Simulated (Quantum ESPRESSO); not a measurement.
# Grüneisen parameters and expansion of MgS (Fm-3m), part 2 of 9

Aim: how the vibrations of MgS shift with volume, and the expansion that follows.

What experiment has found for this phase:
- heat capacity C_P per formula unit 45.6 J/mol/K near room temperature (given in “High-Throughput Prediction of Finite-Temperature Properties using the Quasi-Harmonic Approximation”, 2016, arXiv:1603.06924)

Quantum ESPRESSO 7.5; DFT PBE+D3(BJ), scalar-relativistic, plane waves, GBRV ultrasoft pseudopotentials.

So far. Step 2 (Probe on a coarse mesh): The start is under -2.2 GPa at this level and looks like an insulator or semiconductor on this mesh.

## 3. Finding the static equilibrium

The vibrations must be taken about the equilibrium of this functional, not about the starting cell, so the structure is relaxed.

Input file relax.in:

```
&control
   calculation = 'vc-relax'
   prefix = 'x'
   outdir = './tmp'
   pseudo_dir = './pseudo'
   tprnfor = .true.
   tstress = .true.
   forc_conv_thr = 2.0d-05
   etot_conv_thr = 1.0d-07
   nstep = 40
/
&system
   ibrav = 0
   nat = 2
   ntyp = 2
   ecutwfc = 45.0
   ecutrho = 270.0
   occupations = 'fixed'
   nbnd = 10
   vdw_corr = 'grimme-d3'
   dftd3_version = 4
   dftd3_threebody = .false.
/
&electrons
   conv_thr = 1.0d-11
   mixing_beta = 0.7
   electron_maxstep = 100
/
&ions
/
&cell
   press_conv_thr = 0.1
/
ATOMIC_SPECIES
 Mg     24.3050  Mg.upf
 S      32.0600  S.upf
CELL_PARAMETERS angstrom
     0.000000000    2.601650000    2.601650000
     2.601650000    0.000000000    2.601650000
     2.601650000    2.601650000    0.000000000
ATOMIC_POSITIONS crystal
 Mg     0.000000000   0.000000000   0.000000000
 S      0.500000000   0.500000000   0.500000000
K_POINTS automatic
 8 8 8 0 0 0
```

On the command line:

```console
$ OMP_NUM_THREADS=1 mpirun -n 4 pw.x -nk 4 -in relax.in > relax.out
```

What it wrote:

```text
[banner, memory and clock lines left out]
Program PWSCF v.7.5

     Message from routine setup:
     using ibrav=0 with symmetry is DISCOURAGED, use correct ibrav instead

     G-vector sticks info

     bravais-lattice index     =            0
     lattice parameter (alat)  =       6.9528  a.u.
     unit-cell volume          =     237.6694 (a.u.)^3
     number of atoms/cell      =            2
     number of atomic types    =            2
     number of electrons       =        16.00
     number of Kohn-Sham states=           10
     kinetic-energy cutoff     =      45.0000  Ry
     charge density cutoff     =     270.0000  Ry
     scf convergence threshold =      1.0E-11
     mixing beta               =       0.7000
     number of iterations used =            8  plain     mixing
     energy convergence thresh.=      1.0E-07
     force convergence thresh. =      2.0E-05
     press convergence thresh. =      1.0E-01
     Exchange-correlation=  SLA  PW   PBX  PBC
                           (   1   4   3   4   0   0   0)
     nstep                     =           40

     celldm(1)=   6.952848  celldm(2)=   0.000000  celldm(3)=   0.000000
     celldm(4)=   0.000000  celldm(5)=   0.000000  celldm(6)=   0.000000

     crystal axes: (cart. coord. in units of alat)
               a(1) = (   0.000000   0.707107   0.707107 )
               a(2) = (   0.707107   0.000000   0.707107 )
               a(3) = (   0.707107   0.707107   0.000000 )

     reciprocal axes: (cart. coord. in units 2 pi/alat)
               b(1) = ( -0.707107  0.707107  0.707107 )
               b(2) = (  0.707107 -0.707107  0.707107 )
               b(3) = (  0.707107  0.707107 -0.707107 )

     PseudoPot. # 1 for Mg read from file:
     ./pseudo/Mg.upf
     Pseudo is Ultrasoft, Zval = 10.0
     Using radial grid of  821 points,  7 beta functions with:
                l(1) =   0
                l(2) =   0
                l(3) =   0
                l(4) =   1
                l(5) =   1
                l(6) =   2
                l(7) =   2
     Q(r) pseudized with  8 coefficients,  rinner =    1.200   1.200   1.200
                                                       1.200   1.200

     PseudoPot. # 2 for S  read from file:
     ./pseudo/S.upf
     Pseudo is Ultrasoft + core correction, Zval =  6.0
     Using radial grid of  907 points,  6 beta functions with:
                l(1) =   0
                l(2) =   0
                l(3) =   1
                l(4) =   1
                l(5) =   2
                l(6) =   2
     Q(r) pseudized with  8 coefficients,  rinner =    1.300   1.300   1.300
                                                       1.300   1.300

     atomic species   valence    mass     pseudopotential
     Mg               10.00    24.30500     Mg( 1.00)
     S                 6.00    32.06000     S ( 1.00)

     48 Sym. Ops., with inversion, found

   Cartesian axes

     site n.     atom                  positions (alat units)
         1        Mg     tau(   1) = (   0.0000000   0.0000000   0.0000000  )
         2        S      tau(   2) = (   0.7071068   0.7071068   0.7071068  )

     DFT-D3 Dispersion Correction (no 3-body):
       Reference C6 values for interpolation:

         atom   Coordination number   C6
         Mg         0.000          1366.75
         Mg         0.963           902.54
         Mg         1.950           351.12
         S          0.000           268.01
         S          0.995           261.99
         S          1.990           251.62

       Values used:

         atom   Coordination number  R0_AB[au]  C6      C8
         Mg         7.870            3.292    351.12  31436.69
         S          5.840            3.128    251.62  12327.25

         Molecular C6 ( Ry / a.u.^6 ) =      1176.95

     number of k points=    29
                       cart. coord. in units 2pi/alat
        k(    1) = (   0.0000000   0.0000000   0.0000000), wk =   0.0039062
        k(    2) = (   0.0883883   0.0883883  -0.0883883), wk =   0.0312500
        k(    3) = (   0.1767767   0.1767767  -0.1767767), wk =   0.0312500
        k(    4) = (   0.2651650   0.2651650  -0.2651650), wk =   0.0312500
        k(    5) = (  -0.3535534  -0.3535534   0.3535534), wk =   0.0156250
        k(    6) = (   0.1767767   0.0000000   0.0000000), wk =   0.0234375
        k(    7) = (   0.2651650   0.0883883  -0.0883883), wk =   0.0937500
        k(    8) = (   0.3535534   0.1767767  -0.1767767), wk =   0.0937500
        k(    9) = (  -0.2651650  -0.4419417   0.4419417), wk =   0.0937500
        k(   10) = (  -0.1767767  -0.3535534   0.3535534), wk =   0.0937500
        k(   11) = (  -0.0883883  -0.2651650   0.2651650), wk =   0.0937500
        k(   12) = (   0.0000000  -0.1767767   0.1767767), wk =   0.0468750
        k(   13) = (   0.3535534   0.0000000   0.0000000), wk =   0.0234375
        k(   14) = (   0.4419417   0.0883883  -0.0883883), wk =   0.0937500
        k(   15) = (  -0.1767767  -0.5303301   0.5303301), wk =   0.0937500
        k(   16) = (  -0.0883883  -0.4419417   0.4419417), wk =   0.0937500
[...]
Dense  grid:    17933 G-vectors     FFT dimensions: (  40,  40,  40)

     Smooth grid:     9721 G-vectors     FFT dimensions: (  30,  30,  30)

     Initial potential from superposition of free atoms

     starting charge      15.6997, renormalised to      16.0000
     Starting wfcs are    9 randomized atomic wfcs +    1 random wfcs

     per-process dynamical memory:    41.9 Mb

     Self-consistent Calculation

     iteration #  1     ecut=    45.00 Ry     beta= 0.70
     Davidson diagonalization with overlap
     ethr =  1.00E-02,  avg # of iterations =  5.2

     total energy              =    -149.63475670 Ry
     estimated scf accuracy    <       0.16960048 Ry

     iteration #  2     ecut=    45.00 Ry     beta= 0.70
     Davidson diagonalization with overlap
     ethr =  1.06E-03,  avg # of iterations =  2.3

     total energy              =    -149.68164617 Ry
     estimated scf accuracy    <       0.02607558 Ry

     iteration #  3     ecut=    45.00 Ry     beta= 0.70
     Davidson diagonalization with overlap
     ethr =  1.63E-04,  avg # of iterations =  2.2

     total energy              =    -149.68586245 Ry
     estimated scf accuracy    <       0.00053539 Ry

     iteration #  4     ecut=    45.00 Ry     beta= 0.70
     Davidson diagonalization with overlap
     ethr =  3.35E-06,  avg # of iterations =  5.6

     total energy              =    -149.68591102 Ry
     estimated scf accuracy    <       0.00001696 Ry

     iteration #  5     ecut=    45.00 Ry     beta= 0.70
     Davidson diagonalization with overlap
[...]
Reference C6 values for interpolation:

         atom   Coordination number   C6
         Mg         0.000          1366.75
         Mg         0.963           902.54
         Mg         1.950           351.12
         S          0.000           268.01
         S          0.995           261.99
         S          1.990           251.62

       Values used:

         atom   Coordination number  R0_AB[au]  C6      C8
         Mg         8.211            3.292    351.12  31436.69
         S          5.933            3.128    251.62  12327.25

         Molecular C6 ( Ry / a.u.^6 ) =      1176.95

     number of k points=    29
                       cart. coord. in units 2pi/alat
[...]
k(   22) = (   0.3570400   0.1785200   0.0000000), wk =   0.0937500
        k(   23) = (  -0.2677800  -0.4463000   0.6248200), wk =   0.1875000
        k(   24) = (  -0.1785200  -0.3570400   0.5355600), wk =   0.0937500
        k(   25) = (  -0.1785200  -0.5355600   0.7140800), wk =   0.0937500
        k(   26) = (  -0.0892600  -0.4463000   0.6248200), wk =   0.1875000
        k(   27) = (   0.0000000  -0.3570400   0.5355600), wk =   0.0937500
        k(   28) = (  -0.7140800   0.1785200  -0.0000000), wk =   0.0468750
        k(   29) = (  -0.7140800   0.3570400  -0.0000000), wk =   0.0234375

     Dense  grid:    17261 G-vectors     FFT dimensions: (  40,  40,  40)

     Smooth grid:     9409 G-vectors     FFT dimensions: (  30,  30,  30)

     Initial potential from superposition of free atoms

     starting charge      15.6997, renormalised to      16.0000
     Starting wfcs are    9 randomized atomic wfcs +    1 random wfcs

     per-process dynamical memory:    47.2 Mb

     Self-consistent Calculation

[...]
c_bands:  1 eigenvalues not converged
[...]
total energy              =    -149.68289059 Ry
[...]
iteration #  3     ecut=    45.00 Ry     beta= 0.70
     Davidson diagonalization with overlap
     ethr =  1.36E-04,  avg # of iterations =  2.0

     total energy              =    -149.68638864 Ry
     estimated scf accuracy    <       0.00047667 Ry

     iteration #  4     ecut=    45.00 Ry     beta= 0.70
     Davidson diagonalization with overlap
     ethr =  2.98E-06,  avg # of iterations =  3.2

     total energy              =    -149.68642589 Ry
     estimated scf accuracy    <       0.00001279 Ry

     iteration #  5     ecut=    45.00 Ry     beta= 0.70
     Davidson diagonalization with overlap
     ethr =  7.99E-08,  avg # of iterations =  2.4

     total energy              =    -149.68642931 Ry
     estimated scf accuracy    <       0.00000041 Ry

     iteration #  6     ecut=    45.00 Ry     beta= 0.70
     Davidson diagonalization with overlap
     ethr =  2.56E-09,  avg # of iterations =  3.0

     total energy              =    -149.68642947 Ry
     estimated scf accuracy    <       0.00000002 Ry

     iteration #  7     ecut=    45.00 Ry     beta= 0.70
     Davidson diagonalization with overlap
     ethr =  1.09E-10,  avg # of iterations =  3.8

     total energy              =    -149.68642947 Ry
     estimated scf accuracy    <          9.5E-11 Ry

     iteration #  8     ecut=    45.00 Ry     beta= 0.70
     Davidson diagonalization with overlap
     ethr =  5.92E-13,  avg # of iterations =  4.5

     total energy              =    -149.68642947 Ry
     estimated scf accuracy    <          1.9E-11 Ry

     iteration #  9     ecut=    45.00 Ry     beta= 0.70
     Davidson diagonalization with overlap
     ethr =  1.20E-13,  avg # of iterations =  2.1

     total energy              =    -149.68642947 Ry
     estimated scf accuracy    <          5.7E-13 Ry

     iteration # 10     ecut=    45.00 Ry     beta= 0.70
     Davidson diagonalization with overlap
     ethr =  1.00E-13,  avg # of iterations =  1.0

     End of self-consistent calculation

          k = 0.0000 0.0000 0.0000 (  1243 PWs)   bands (ev):

[...]
k = 0.0893 0.0893-0.0893 (  1203 PWs)   bands (ev):

[...]
k = 0.1785 0.1785-0.1785 (  1179 PWs)   bands (ev):

[...]
k = 0.2678 0.2678-0.2678 (  1170 PWs)   bands (ev):

[...]
k = 0.1785-0.0000 0.0000 (  1195 PWs)   bands (ev):

[...]
k = 0.2678 0.0893-0.0893 (  1181 PWs)   bands (ev):

[...]
k = 0.3570 0.1785-0.1785 (  1174 PWs)   bands (ev):

[...]
k =-0.0893-0.2678 0.2678 (  1182 PWs)   bands (ev):

[...]
k = 0.0000-0.1785 0.1785 (  1169 PWs)   bands (ev):

[...]
k = 0.3570-0.0000 0.0000 (  1174 PWs)   bands (ev):

[...]
k = 0.4463 0.0893-0.0893 (  1181 PWs)   bands (ev):

[...]
k =-0.1785-0.5356 0.5356 (  1172 PWs)   bands (ev):

[...]
k =-0.0893-0.4463 0.4463 (  1175 PWs)   bands (ev):

[...]
k = 0.0000-0.3570 0.3570 (  1171 PWs)   bands (ev):

[...]
k = 0.5356-0.0000 0.0000 (  1190 PWs)   bands (ev):

[...]
k =-0.0893-0.6248 0.6248 (  1176 PWs)   bands (ev):

[...]
k = 0.0000-0.5356 0.5356 (  1154 PWs)   bands (ev):

[...]
k =-0.7141 0.0000-0.0000 (  1162 PWs)   bands (ev):

[...]
k = 0.3570 0.1785 0.0000 (  1179 PWs)   bands (ev):

   -68.0969 -34.8670 -34.8645 -34.8636  -5.3317   3.4275   5.0597   5.8665
    12.5045  13.0336

          k =-0.2678-0.4463 0.6248 (  1177 PWs)   bands (ev):

   -68.0968 -34.8684 -34.8653 -34.8640  -4.8832   2.5470   4.5038   5.5412
    12.2741  13.0214

          k =-0.1785-0.3570 0.5356 (  1176 PWs)   bands (ev):

   -68.0968 -34.8691 -34.8655 -34.8643  -4.6671   2.1326   4.3564   5.3750
    12.2182  12.7401

          k =-0.1785-0.5356 0.7141 (  1183 PWs)   bands (ev):

   -68.0968 -34.8684 -34.8656 -34.8648  -4.7372   2.7033   4.4565   4.9255
    11.0124  12.2839

          k =-0.0893-0.4463 0.6248 (  1174 PWs)   bands (ev):

   -68.0967 -34.8682 -34.8666 -34.8650  -4.5151   2.6799   3.6435   4.7639
    11.3569  13.4963

          k = 0.0000-0.3570 0.5356 (  1176 PWs)   bands (ev):

   -68.0968 -34.8679 -34.8669 -34.8646  -4.5837   2.7522   3.4708   5.0666
    11.8975  13.8731

          k =-0.7141 0.1785-0.0000 (  1176 PWs)   bands (ev):

   -68.0967 -34.8687 -34.8660 -34.8655  -4.4613   2.4957   4.2382   4.4508
    10.4612  12.0115

          k =-0.7141 0.3570-0.0000 (  1176 PWs)   bands (ev):

   -68.0967 -34.8674 -34.8674 -34.8655  -4.4354   3.2286   3.2286   4.1396
    11.9440  14.5533

     highest occupied, lowest unoccupied level (ev):     6.5748    9.4259

!    total energy              =    -149.68642947 Ry
     estimated scf accuracy    <          3.1E-14 Ry

     The total energy is the sum of the following terms:
     one-electron contribution =     -97.44295269 Ry
     hartree contribution      =      50.79916582 Ry
     xc contribution           =     -25.51880240 Ry
     ewald contribution        =     -77.47000048 Ry
     DFT-D3 Dispersion         =      -0.05383972 Ry

     convergence has been achieved in  10 iterations

     Forces acting on atoms (cartesian axes, Ry/au):

     atom    1 type  1   force =    -0.00000000   -0.00000000    0.00000000
     atom    2 type  2   force =    -0.00000000    0.00000000   -0.00000000

     Total force =     0.000000     Total SCF correction =     0.000000

     Computing stress (Cartesian axis) and pressure

          total   stress  (Ry/bohr**3)                   (kbar)     P=        0.06
   0.00000041  -0.00000000   0.00000000            0.06       -0.00        0.00
  -0.00000000   0.00000041  -0.00000000           -0.00        0.06       -0.00
   0.00000000  -0.00000000   0.00000041            0.00       -0.00        0.06

     XML data file, charge density, pseudopotentials, collected wavefunctions
```

Elapsed: 8.2 s, on 4 MPI ranks of Intel Xeon 6975P-C (Granite Rapids), shared host; 32 s of CPU time.

The steps of the relaxation:

```csv
step,energy less that of the first step (eV),largest force (eV/Å),volume (Å³)
1,0.0000,0.0000,35.22
2,-0.0046,0.0000,34.82
3,-0.0073,0.0000,34.22
4,-0.0074,0.0000,34.20
5,-0.0074,0.0000,34.20
6,-0.0070,0.0000,34.20
```

```csv
"conventional cell, symmetrised",before,after,change
a (Å),5.203,5.152,-1.0 %
b (Å),5.203,5.152,-1.0 %
c (Å),5.203,5.152,-1.0 %
volume (Å³/atom),17.61,17.10,-2.9 %
```

The relaxed structure:

```
Mg S
1.0
     0.00000    2.57624    2.57624
     2.57624    0.00000    2.57624
     2.57624    2.57624    0.00000
Mg S
1 1
Direct
  0.00000 0.00000 0.00000
  0.50000 0.50000 0.50000
```

This step gave:

```
volume per atom   : 17.10 Å³
pressure          : 0.006000 GPa
gap on the k-mesh : 2.851 eV
```

After the last step pw.x solved the final cell once more on a basis chosen for it, which moves the energy without moving the atoms.

[end of part 2 of 9]

[Logs are printed without paths, hosts, clocks, repeated set-up lines and the standing remarks that a program may print on its own settings, such as how far it seeks lower states.]

[Hosts, paths, dates, database ids (printed as entryN), source tags and the programs' standing remarks are cut or masked in the printed files.]

[A step with changed settings may run another functional than the one named; its input shows which.]

[Of the runs on displaced cells, only some may be shown.]
